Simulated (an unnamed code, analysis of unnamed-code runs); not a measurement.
# The vacancy V_Cl (F centre) in NaCl (Fm-3m) at charge 0, part 2 of 2

Aim: the structure, spin and electronic states of V_Cl (F centre) in NaCl (Fm-3m) with charge 0. The model is a cell of 54 host atoms with 1 Cl taken out.

unnamed code; plane-wave PAW DFT, PBEsol; relaxation and single points of a defect supercell.

So far: Set-up; Relaxing the atoms, PBEsol.

## (3) Single point

Level of this step: plane-wave PAW DFT, PBEsol; single point of a neutral defect supercell on the structure relaxed with PBEsol (unnamed code).

This run also reports how far each state near the gap is spread, and the spin density at the nuclei.

q0_M1.point/input.yaml

```yaml
crystal:
  checkpoint: "../q0_M1.relax_smeared.run"
  host: checkpoint
basis:
  ecutwfc: 420
  xc_grid: 2
hamiltonian:
  xc: pbesol
kpoints:
  mp_grid: { grid: [1, 1, 1] }
magnetization:
  spin_polarized: true
  initial_magnetization: 1
  spin_locking: { lock_magnetization: hard }
scf:
  occupations: { method: fermi_dirac, width: 0.01 }
  max_iter: 100
output:
  forces: true
  eigenvalues: true
  charged_corrections:
    epsilon: 2.57
    static_epsilon: 6.01
    defect_position: [0.5, 0.5, 0.5]
  eigenstates: { localisation: true }
  populations: true
  efg: {}
  band_densities: [{ bands: [v1, v1] }, { bands: [c1, c1] }]
  write_density: true
  write_potential: true
  volumetric_format: npy
checkpoint:
  read: "../q0_M1.relax_smeared.run"
  write: "../q0_M1.point.run"
  compress: false
  write_wavefunctions: false
  write_every: 100000
```

The run is started by

```sh
> dft run input.yaml --threads 4 --pin off --max-ram 7536MiB --backend cpu --events-out ev --progress --plain --runs-dir out
```

Numbers of over 12 decimals in the logs are rounded to 6 here.

Log:

```text
[...]
crystal.checkpoint: the structure is that of <dir>, a `relax` run, at its step 4: its result, under pbesol at a charge of 0 e; 53 atoms read, 0 with a starting moment; crystal.structure_sha256 for this input is
[...]
Crystal: 53 atoms, lattice volume = 1185.408 Å³
Basis set: ecut = 420 eV, 23289 PW (Γ), exchange–correlation on 160×160×160 points (8 copies of the dense FFT grid, shifted against one another)
Bands: 266, of which v1, the nominal top of the filled ones, is band 213 counted from 1 (212 counted from 0)
Symmetry: 1 space group operations
[...]
k-points: 1
[...]
Starting moments: Σ|m| = 1 μB on 53 of 53 sites; this step starts from the density that it was given
[...]
SCF iter   1: F=—  HF=-67522.232335 eV  |F-HF|=—  |Δ(HF+E_count)|=         —  Δρ=9.07e-7 (↑8.89e-7 ↓9.07e-7)  dr2=3.96e-8  dr2_m=5.09e-11  M=1.000 μB ∫|m|=1.032 μB  β_m=0.30  ethr=2.96e-11  ⟨swp⟩=3.5  Hψ=1273  notcnv=0
[...]
SCF iter   2: F=-67522.232335 eV  HF=-67522.232335 eV  |F-HF|=2.12e-8  |Δ(HF+E_count)|=   1.32e-8  Δρ=6.71e-7 (↑6.58e-7 ↓6.71e-7)  dr2=2.39e-8  dr2_m=3.19e-11  M=1.000 μB ∫|m|=1.032 μB  ethr=9.32e-12  ⟨swp⟩=6.0  Hψ=2196  notcnv=0
SCF 1 converged in 2 iterations: F = -67522.232335 eV  dr2 = 2.39e-8
[...]
SCF converged after 2 iterations
Magnetization: 1.0000 μB (213.0000 up, 212.0000 down)
Absolute magnetization: 1.0345 μB (∫|ρ↑−ρ↓|, with the PAW one-centre terms)
[...]
Per-site moments (μB) at R_I (Å): [(0.000821663, 1.151720), (0.000337404, 1.154549), (0.00192242, 1.153994), [... 50 left out ...]
Free energy (F): -67522.232335 eV
[...]
Internal energy: -67522.232335 eV  (E = F + TS)
E sigma→0 (E₀):  -67522.232335 eV
Fermi energy:    5.326750 (↑ 5.739447, ↓ 3.363282) eV
[...]
--- Forces (eV/Å), atoms counted from 1 ---
  atom   1  Na     0.00083981     0.00088415     0.00217085
  atom   2  Cl    -0.00021780    -0.00037338     0.00001320
  [... 19 atoms left out ...]
  atom  22  Cl     0.00044581    -0.00073264    -0.00110996
  [... 5 atoms left out ...]
  atom  28  Na    -0.00070893     0.00080985    -0.00009693
  [... 3 atoms left out ...]
  atom  32  Na    -0.00083494     0.00028718    -0.00011387
  [... 1 atom left out ...]
  atom  34  Na    -0.00302336    -0.00036794     0.00025210
  [... 4 atoms left out ...]
  atom  39  Cl     0.00036876    -0.00021261     0.00251348
  [... 3 atoms left out ...]
  atom  43  Cl     0.00019988    -0.00154379    -0.00064477
  atom  44  Na     0.00118387     0.00112632    -0.00131356
  atom  45  Cl     0.00052307     0.00096945    -0.00023185
  atom  46  Na    -0.00030251     0.00123730    -0.00056737
  [... 3 atoms left out ...]
  atom  50  Na    -0.00050823    -0.00013679     0.00172604
  [... 3 atoms left out ...]
  max |Σ_I F_I| component: 5.54e-5 eV/Å
--- PAW observables at the nuclei: V_zz in 10²¹ V/m², potentials from the cell's mean, atoms counted from 1 ---
  [... 42 lines on atoms farther from the defect left out ...]
  atom  22  Cl V_zz =    +0.678948   η = 0.1860   by run symmetry: allowed
            electrostatic potential = -1772.456279 V   contact ρ = 24015.877730 e/Å³   contact ρ_s (e/Å³): all electrons +0.452176, valence +0.447121
  [... 10 lines on atoms farther from the defect left out ...]
  atom  28  Na V_zz =    +0.369402   η = 0.0107   by run symmetry: allowed
[...]
atom  32  Na V_zz =    +0.370201   η = 0.0007   by run symmetry: allowed
[...]
atom  34  Na V_zz =    +0.366942   η = 0.0184   by run symmetry: allowed
[...]
atom  39  Cl V_zz =    +0.675729   η = 0.1930   by run symmetry: allowed
[...]
atom  43  Cl V_zz =    +0.675693   η = 0.1866   by run symmetry: allowed
[...]
atom  44  Na V_zz =    +0.369647   η = 0.0047   by run symmetry: allowed
[...]
atom  45  Cl V_zz =    +0.679143   η = 0.1776   by run symmetry: allowed
[...]
atom  46  Na V_zz =    +0.369955   η = 0.0059   by run symmetry: allowed
[...]
atom  50  Na V_zz =    +0.372344   η = 0.0090   by run symmetry: allowed
[...]
--- Band table (eV) ---
[...]
--- Löwdin populations: 53 sites ---
  site symbol       q [e]    m [muB]
     0     Na      8.3116     0.0018
     1     Cl      7.6528     0.0007
  [... 19 atoms left out ...]
    21     Cl      7.6546     0.0093
  [... 5 atoms left out ...]
    27     Na      8.3812     0.1044
  [... 3 atoms left out ...]
    31     Na      8.3811     0.1042
  [... 1 atom left out ...]
    33     Na      8.3809     0.1040
  [... 4 atoms left out ...]
    38     Cl      7.6546     0.0093
  [... 3 atoms left out ...]
    42     Cl      7.6546     0.0093
    43     Na      8.3810     0.1041
    44     Cl      7.6546     0.0093
    45     Na      8.3813     0.1046
  [... 3 atoms left out ...]
    49     Na      8.3813     0.1045
  [... 3 atoms left out ...]
  spilling = 0.002713 (of n_electrons = 425.000000)
--- Band densities, each state counted as filled ---
  window                                       electrons  max residual (eV)  cut levels
  bands: [v1, v1]                    1.000000 + 1.000000             2.5e-4           0
  bands: [c1, c1]                    1.000000 + 1.000000             2.8e-4           0
```

The job ended after 14 s (4 threads of Intel Xeon Platinum 8375C at 2.90GHz (Ice Lake), shared host; peak memory 1.9 GiB).

States next to the filling edge at the first k-point, on the run's own zero (eigenstates.tsv). The participation number counts the atoms that a state is spread over, of 53; bands count from 0.

| spin | band | energy (eV) | occupation | participation | largest share on | share |
| --- | --- | --- | --- | --- | --- | --- |
| down | 206 | 0.866 | 1.00 | 14.5 | Cl53 | 0.14 |
| down | 207 | 0.867 | 1.00 | 15.4 | Cl51 | 0.11 |
| down | 208 | 0.867 | 1.00 | 14.8 | Cl35 | 0.12 |
| down | 209 | 1.052 | 1.00 | 27.3 | Cl6 | 0.05 |
| down | 210 | 1.052 | 1.00 | 27.3 | Cl6 | 0.05 |
| down | 211 | 1.052 | 1.00 | 27.5 | Cl14 | 0.05 |
| down | 212 | 5.663 | 0.00 | 24.3 | Na46 | 0.08 |
| down | 213 | 6.815 | 0.00 | 32.5 | Na46 | 0.06 |
| down | 214 | 7.843 | 0.00 | 35.2 | Na44 | 0.06 |
| down | 215 | 7.843 | 0.00 | 36.3 | Na28 | 0.05 |
| down | 216 | 7.843 | 0.00 | 35.2 | Na32 | 0.06 |
| up | 207 | 0.865 | 1.00 | 15.2 | Cl51 | 0.11 |
| up | 208 | 0.865 | 1.00 | 14.7 | Cl35 | 0.12 |
| up | 209 | 1.050 | 1.00 | 27.2 | Cl6 | 0.05 |
| up | 210 | 1.050 | 1.00 | 27.1 | Cl6 | 0.05 |
| up | 211 | 1.050 | 1.00 | 27.4 | Cl14 | 0.05 |
| up | 212 | 4.990 | 1.00 | 12.0 | Na46 | 0.12 |
| up | 213 | 6.489 | 0.00 | 49.2 | Na46 | 0.03 |
| up | 214 | 7.675 | 0.00 | 22.9 | Na44 | 0.10 |
| up | 215 | 7.675 | 0.00 | 23.5 | Na32 | 0.08 |
| up | 216 | 7.676 | 0.00 | 24.8 | Na46 | 0.08 |
| up | 217 | 7.980 | 0.00 | 37.7 | Cl4 | 0.04 |

Under PBEsol at the zone centre alone, the highest filled state is spin up, spread over 12 of 53 atoms, and the lowest empty one, 0.67 eV above it, is spin down, spread over 24 of 53 atoms.

Löwdin populations of the atoms near the centre, and their excess over far atoms of the same element, which can also hold differences between inequivalent host sites (the log counts sites from 0):

| atom | distance from the centre (Å) | electrons | excess |
| --- | --- | --- | --- |
| Na46 | 2.82 | 8.381 | 0.071 |
| Na50 | 2.83 | 8.381 | 0.071 |
| Na44 | 2.83 | 8.381 | 0.070 |
| Na28 | 2.83 | 8.381 | 0.071 |
| Na32 | 2.84 | 8.381 | 0.071 |
| Na34 | 2.84 | 8.381 | 0.070 |
| Cl45 | 3.95 | 7.655 | 0.001 |
| Cl39 | 3.95 | 7.655 | 0.001 |

The atoms' spheres hold 0.18 of the 1 μB, none over 0.02 μB.

Contact couplings A = (2/3) μ0 ge μB gN μN ρs / (2S h), for each element's most abundant magnetic isotope:

| atom | isotope | distance from the centre (Å) | contact spin density (e/Å³) | A (MHz) |
| --- | --- | --- | --- | --- |
| Na46 | 23Na | 2.82 | 0.407 | 71.4 |
| Na50 | 23Na | 2.83 | 0.407 | 71.4 |
| Na28 | 23Na | 2.83 | 0.406 | 71.2 |
| Na32 | 23Na | 2.84 | 0.405 | 71.0 |
| Na44 | 23Na | 2.83 | 0.405 | 71.0 |
| Na34 | 23Na | 2.84 | 0.404 | 70.8 |
| Cl45 | 35Cl | 3.95 | 0.452 | 29.4 |
| Cl22 | 35Cl | 3.95 | 0.452 | 29.4 |
| Cl29 | 35Cl | 3.95 | 0.452 | 29.4 |
| Cl26 | 35Cl | 3.95 | 0.452 | 29.4 |

Spin density in the ac plane at fractional y = 0.500, through the centre, with atoms of Cl within 0.45 Å of it.

Ten even steps from '0' (-0.12 × 1e-2 e/Å³) to '9' (2.85 × 1e-2 e/Å³), each cell a mean:
```
000000000000000000000000000000000
000000000000000000000000000000000
000000000000000000000000000000000
000000110000001100000000000000000
000001110000000111100000000000000
000000100001110001100000000000000
000000000011222110000000000000000
000000001123343322100000000000000
000000001234556654321000000000000
000000001235677876542100000000000
000001100134678998764210011000000
000000110124578999876421011000000
000000110012467899987532001100000
000000010001346788887542100000000
000000000000123567776542110000000
000000000000012234555432110000000
000000000000000112233221100000000
000000000000000000111110000000000
000000000000001110000000011100000
000000000000000001100000011100000
000000000000000000000000000000000
000000000000000000000000000000000
000000000000000000000000000000000
000000000000000000000000000000000
```
Columns run along a (11.9 Å), rows up along c (11.9 Å). Atoms in or near the plane, at fractional coordinates: Cl at (0.17, 0.17), Cl at (0.17, 0.50), Cl at (0.17, 0.83), Cl at (0.50, 0.17), Cl at (0.50, 0.83), Cl at (0.83, 0.17), Cl at (0.83, 0.50), Cl at (0.83, 0.83).

Valence density in the ac plane at fractional y = 0.500, through the centre, with atoms of Cl within 0.45 Å of it. It is the smooth field of the valence electrons, not physical close to the nuclei.

Ten even steps from '0' (0.0 e/Å³) to '9' (1.6 e/Å³), each cell a mean:
```
000000000000000000000000000000000
001332100000013321000000133210000
003799620000037996200000379962000
002792772000027927720000279277200
000378795100003877951000037879510
000025774100000257741000002577410
000000111000000001110000000011100
000000000000000000000000000000000
000000000000000000000000000000000
001332100000000000000000133210000
003799620000000000000001379962000
002792772000000000000000279277200
000378795100000000000000038779510
000025774100000000000000002577410
000000111000000000000000000011100
000000000000000000000000000000000
000000000000000000000000000000000
001332100000013321000000133210000
003799620000037996200000379962000
002792772000027927720000279277200
000378795100003787951000037879510
000025774100000257741000002577410
000000111000000001110000000011100
000000000000000000000000000000000
```
Columns run along a (11.9 Å), rows up along c (11.9 Å). Atoms in or near the plane, at fractional coordinates: Cl at (0.17, 0.17), Cl at (0.17, 0.50), Cl at (0.17, 0.83), Cl at (0.50, 0.17), Cl at (0.50, 0.83), Cl at (0.83, 0.17), Cl at (0.83, 0.50), Cl at (0.83, 0.83).

Electrostatic potential energy in the ac plane at fractional y = 0.500, through the centre, with atoms of Cl within 0.45 Å of it. With pseudopotentials it is smooth inside the atoms' cores, unlike the true potential.

Values in eV, 13 rows by 16 columns, each cell a mean:
```
  7   5   5   7   7   7   6   4   7   7   7   7   4   6   7   7
  7  -9 -34 -11   7   7   1 -32 -21   5   7   6 -23 -30  -1   7
  7   2 -29 -34   3   7   6 -18 -39  -7   7   7  -6 -37 -21   6
  7   7   6   2   6   7   7   7   3   4   7   7   7   4   3   7
  7   7   7   7   7   7   7   7   7   7   7   7   7   7   7   7
  7  -5 -19   0   7   7   8   8   8   7   7   6 -14 -14   5   7
  7  -3 -41 -34   4   7   7   8   8   8   7   7 -17 -45 -18   7
  7   7   0  -9   4   7   7   7   8   8   7   7   6  -6  -5   6
  7   7   7   7   7   7   7   7   7   7   7   7   7   7   7   7
  7   1  -3   6   7   7   4  -5   3   7   7   6  -3   0   7   7
  7  -9 -44 -24   6   7   2 -37 -36   0   7   6 -24 -43 -10   7
  7   6 -14 -23   3   7   7  -4 -25  -4   7   7   2 -21 -14   6
  7   7   7   6   7   7   7   7   6   6   7   7   7   7   6   7
```
Columns run along a (11.9 Å; values clipped at the 3rd and 97th percentile), rows up along c (11.9 Å). Atoms in or near the plane, at fractional coordinates: Cl at (0.17, 0.17), Cl at (0.17, 0.50), Cl at (0.17, 0.83), Cl at (0.50, 0.17), Cl at (0.50, 0.83), Cl at (0.83, 0.17), Cl at (0.83, 0.50), Cl at (0.83, 0.83).

From the caveats of place-levels on the PBEsol run of this state at the zone centre alone, each cut to its opening words:

- charge 0 (1 μB): its only k-point is the zone centre, where a defect's energies can be off by tenths of an eV or more
- charge 0 (1 μB): flagged: stability check not made

## (4) What came out

```
charge                                                                 : 0
total moment                                                           : 1.00 μB, locked in the input
energy gained in the first finished relaxation of this state as set up : 0.15 eV, from the randomly displaced start
largest displacement from the ideal sites                              : 0.03 Å
atoms nearest to the centre                                            : Na 2.82, Na 2.83, Na 2.83, Na 2.83, Na 2.84, Na 2.84 Å
highest filled state at the first k-point                              : spin up, spread over 12 of 53 atoms
lowest empty state at the first k-point                                : 0.67 eV above it, spin down, spread over 24 of 53 atoms
largest contact hyperfine coupling                                     : 71 MHz (23Na, Na46)
```

In words: At charge 0 the cell relaxes by 0.15 eV from its start (a figure that depends in part on that start) in its first finished relaxation; after the last one (PBEsol) atoms stand up to 0.03 Å from the ideal sites; at the first k-point the highest filled state is spread over 12 of 53 atoms and the lowest empty one lies 0.67 eV above it. place-levels (PBEsol) holds charge 0 at 1 μB. The energy fell by 0.152 eV from the randomly displaced start; against the sites as typed, Na34 ends farthest off, by 0.03 Å, once the mean shift is taken out. Keep in mind: sampling at the zone centre alone can move energies of charged and open-shell states by tenths of an eV or more in cells of this size; PBEsol makes the gap too small and tends to spread out bound carriers.

[Logs are printed without paths, hosts, clocks, repeated set-up lines and the standing remarks that a program may print on its own settings, such as how far it seeks lower states.]

[Hosts, paths, dates, database ids (printed as entryN), source tags and the programs' standing remarks are cut or masked in the printed files.]

[A defect's name tells the site on which it was built; relaxed atoms can leave that site.]

[For some hosts the program warned that the k-mesh of the response run may be too coarse for force constants and the static dielectric constant; such warnings are not shown here.]
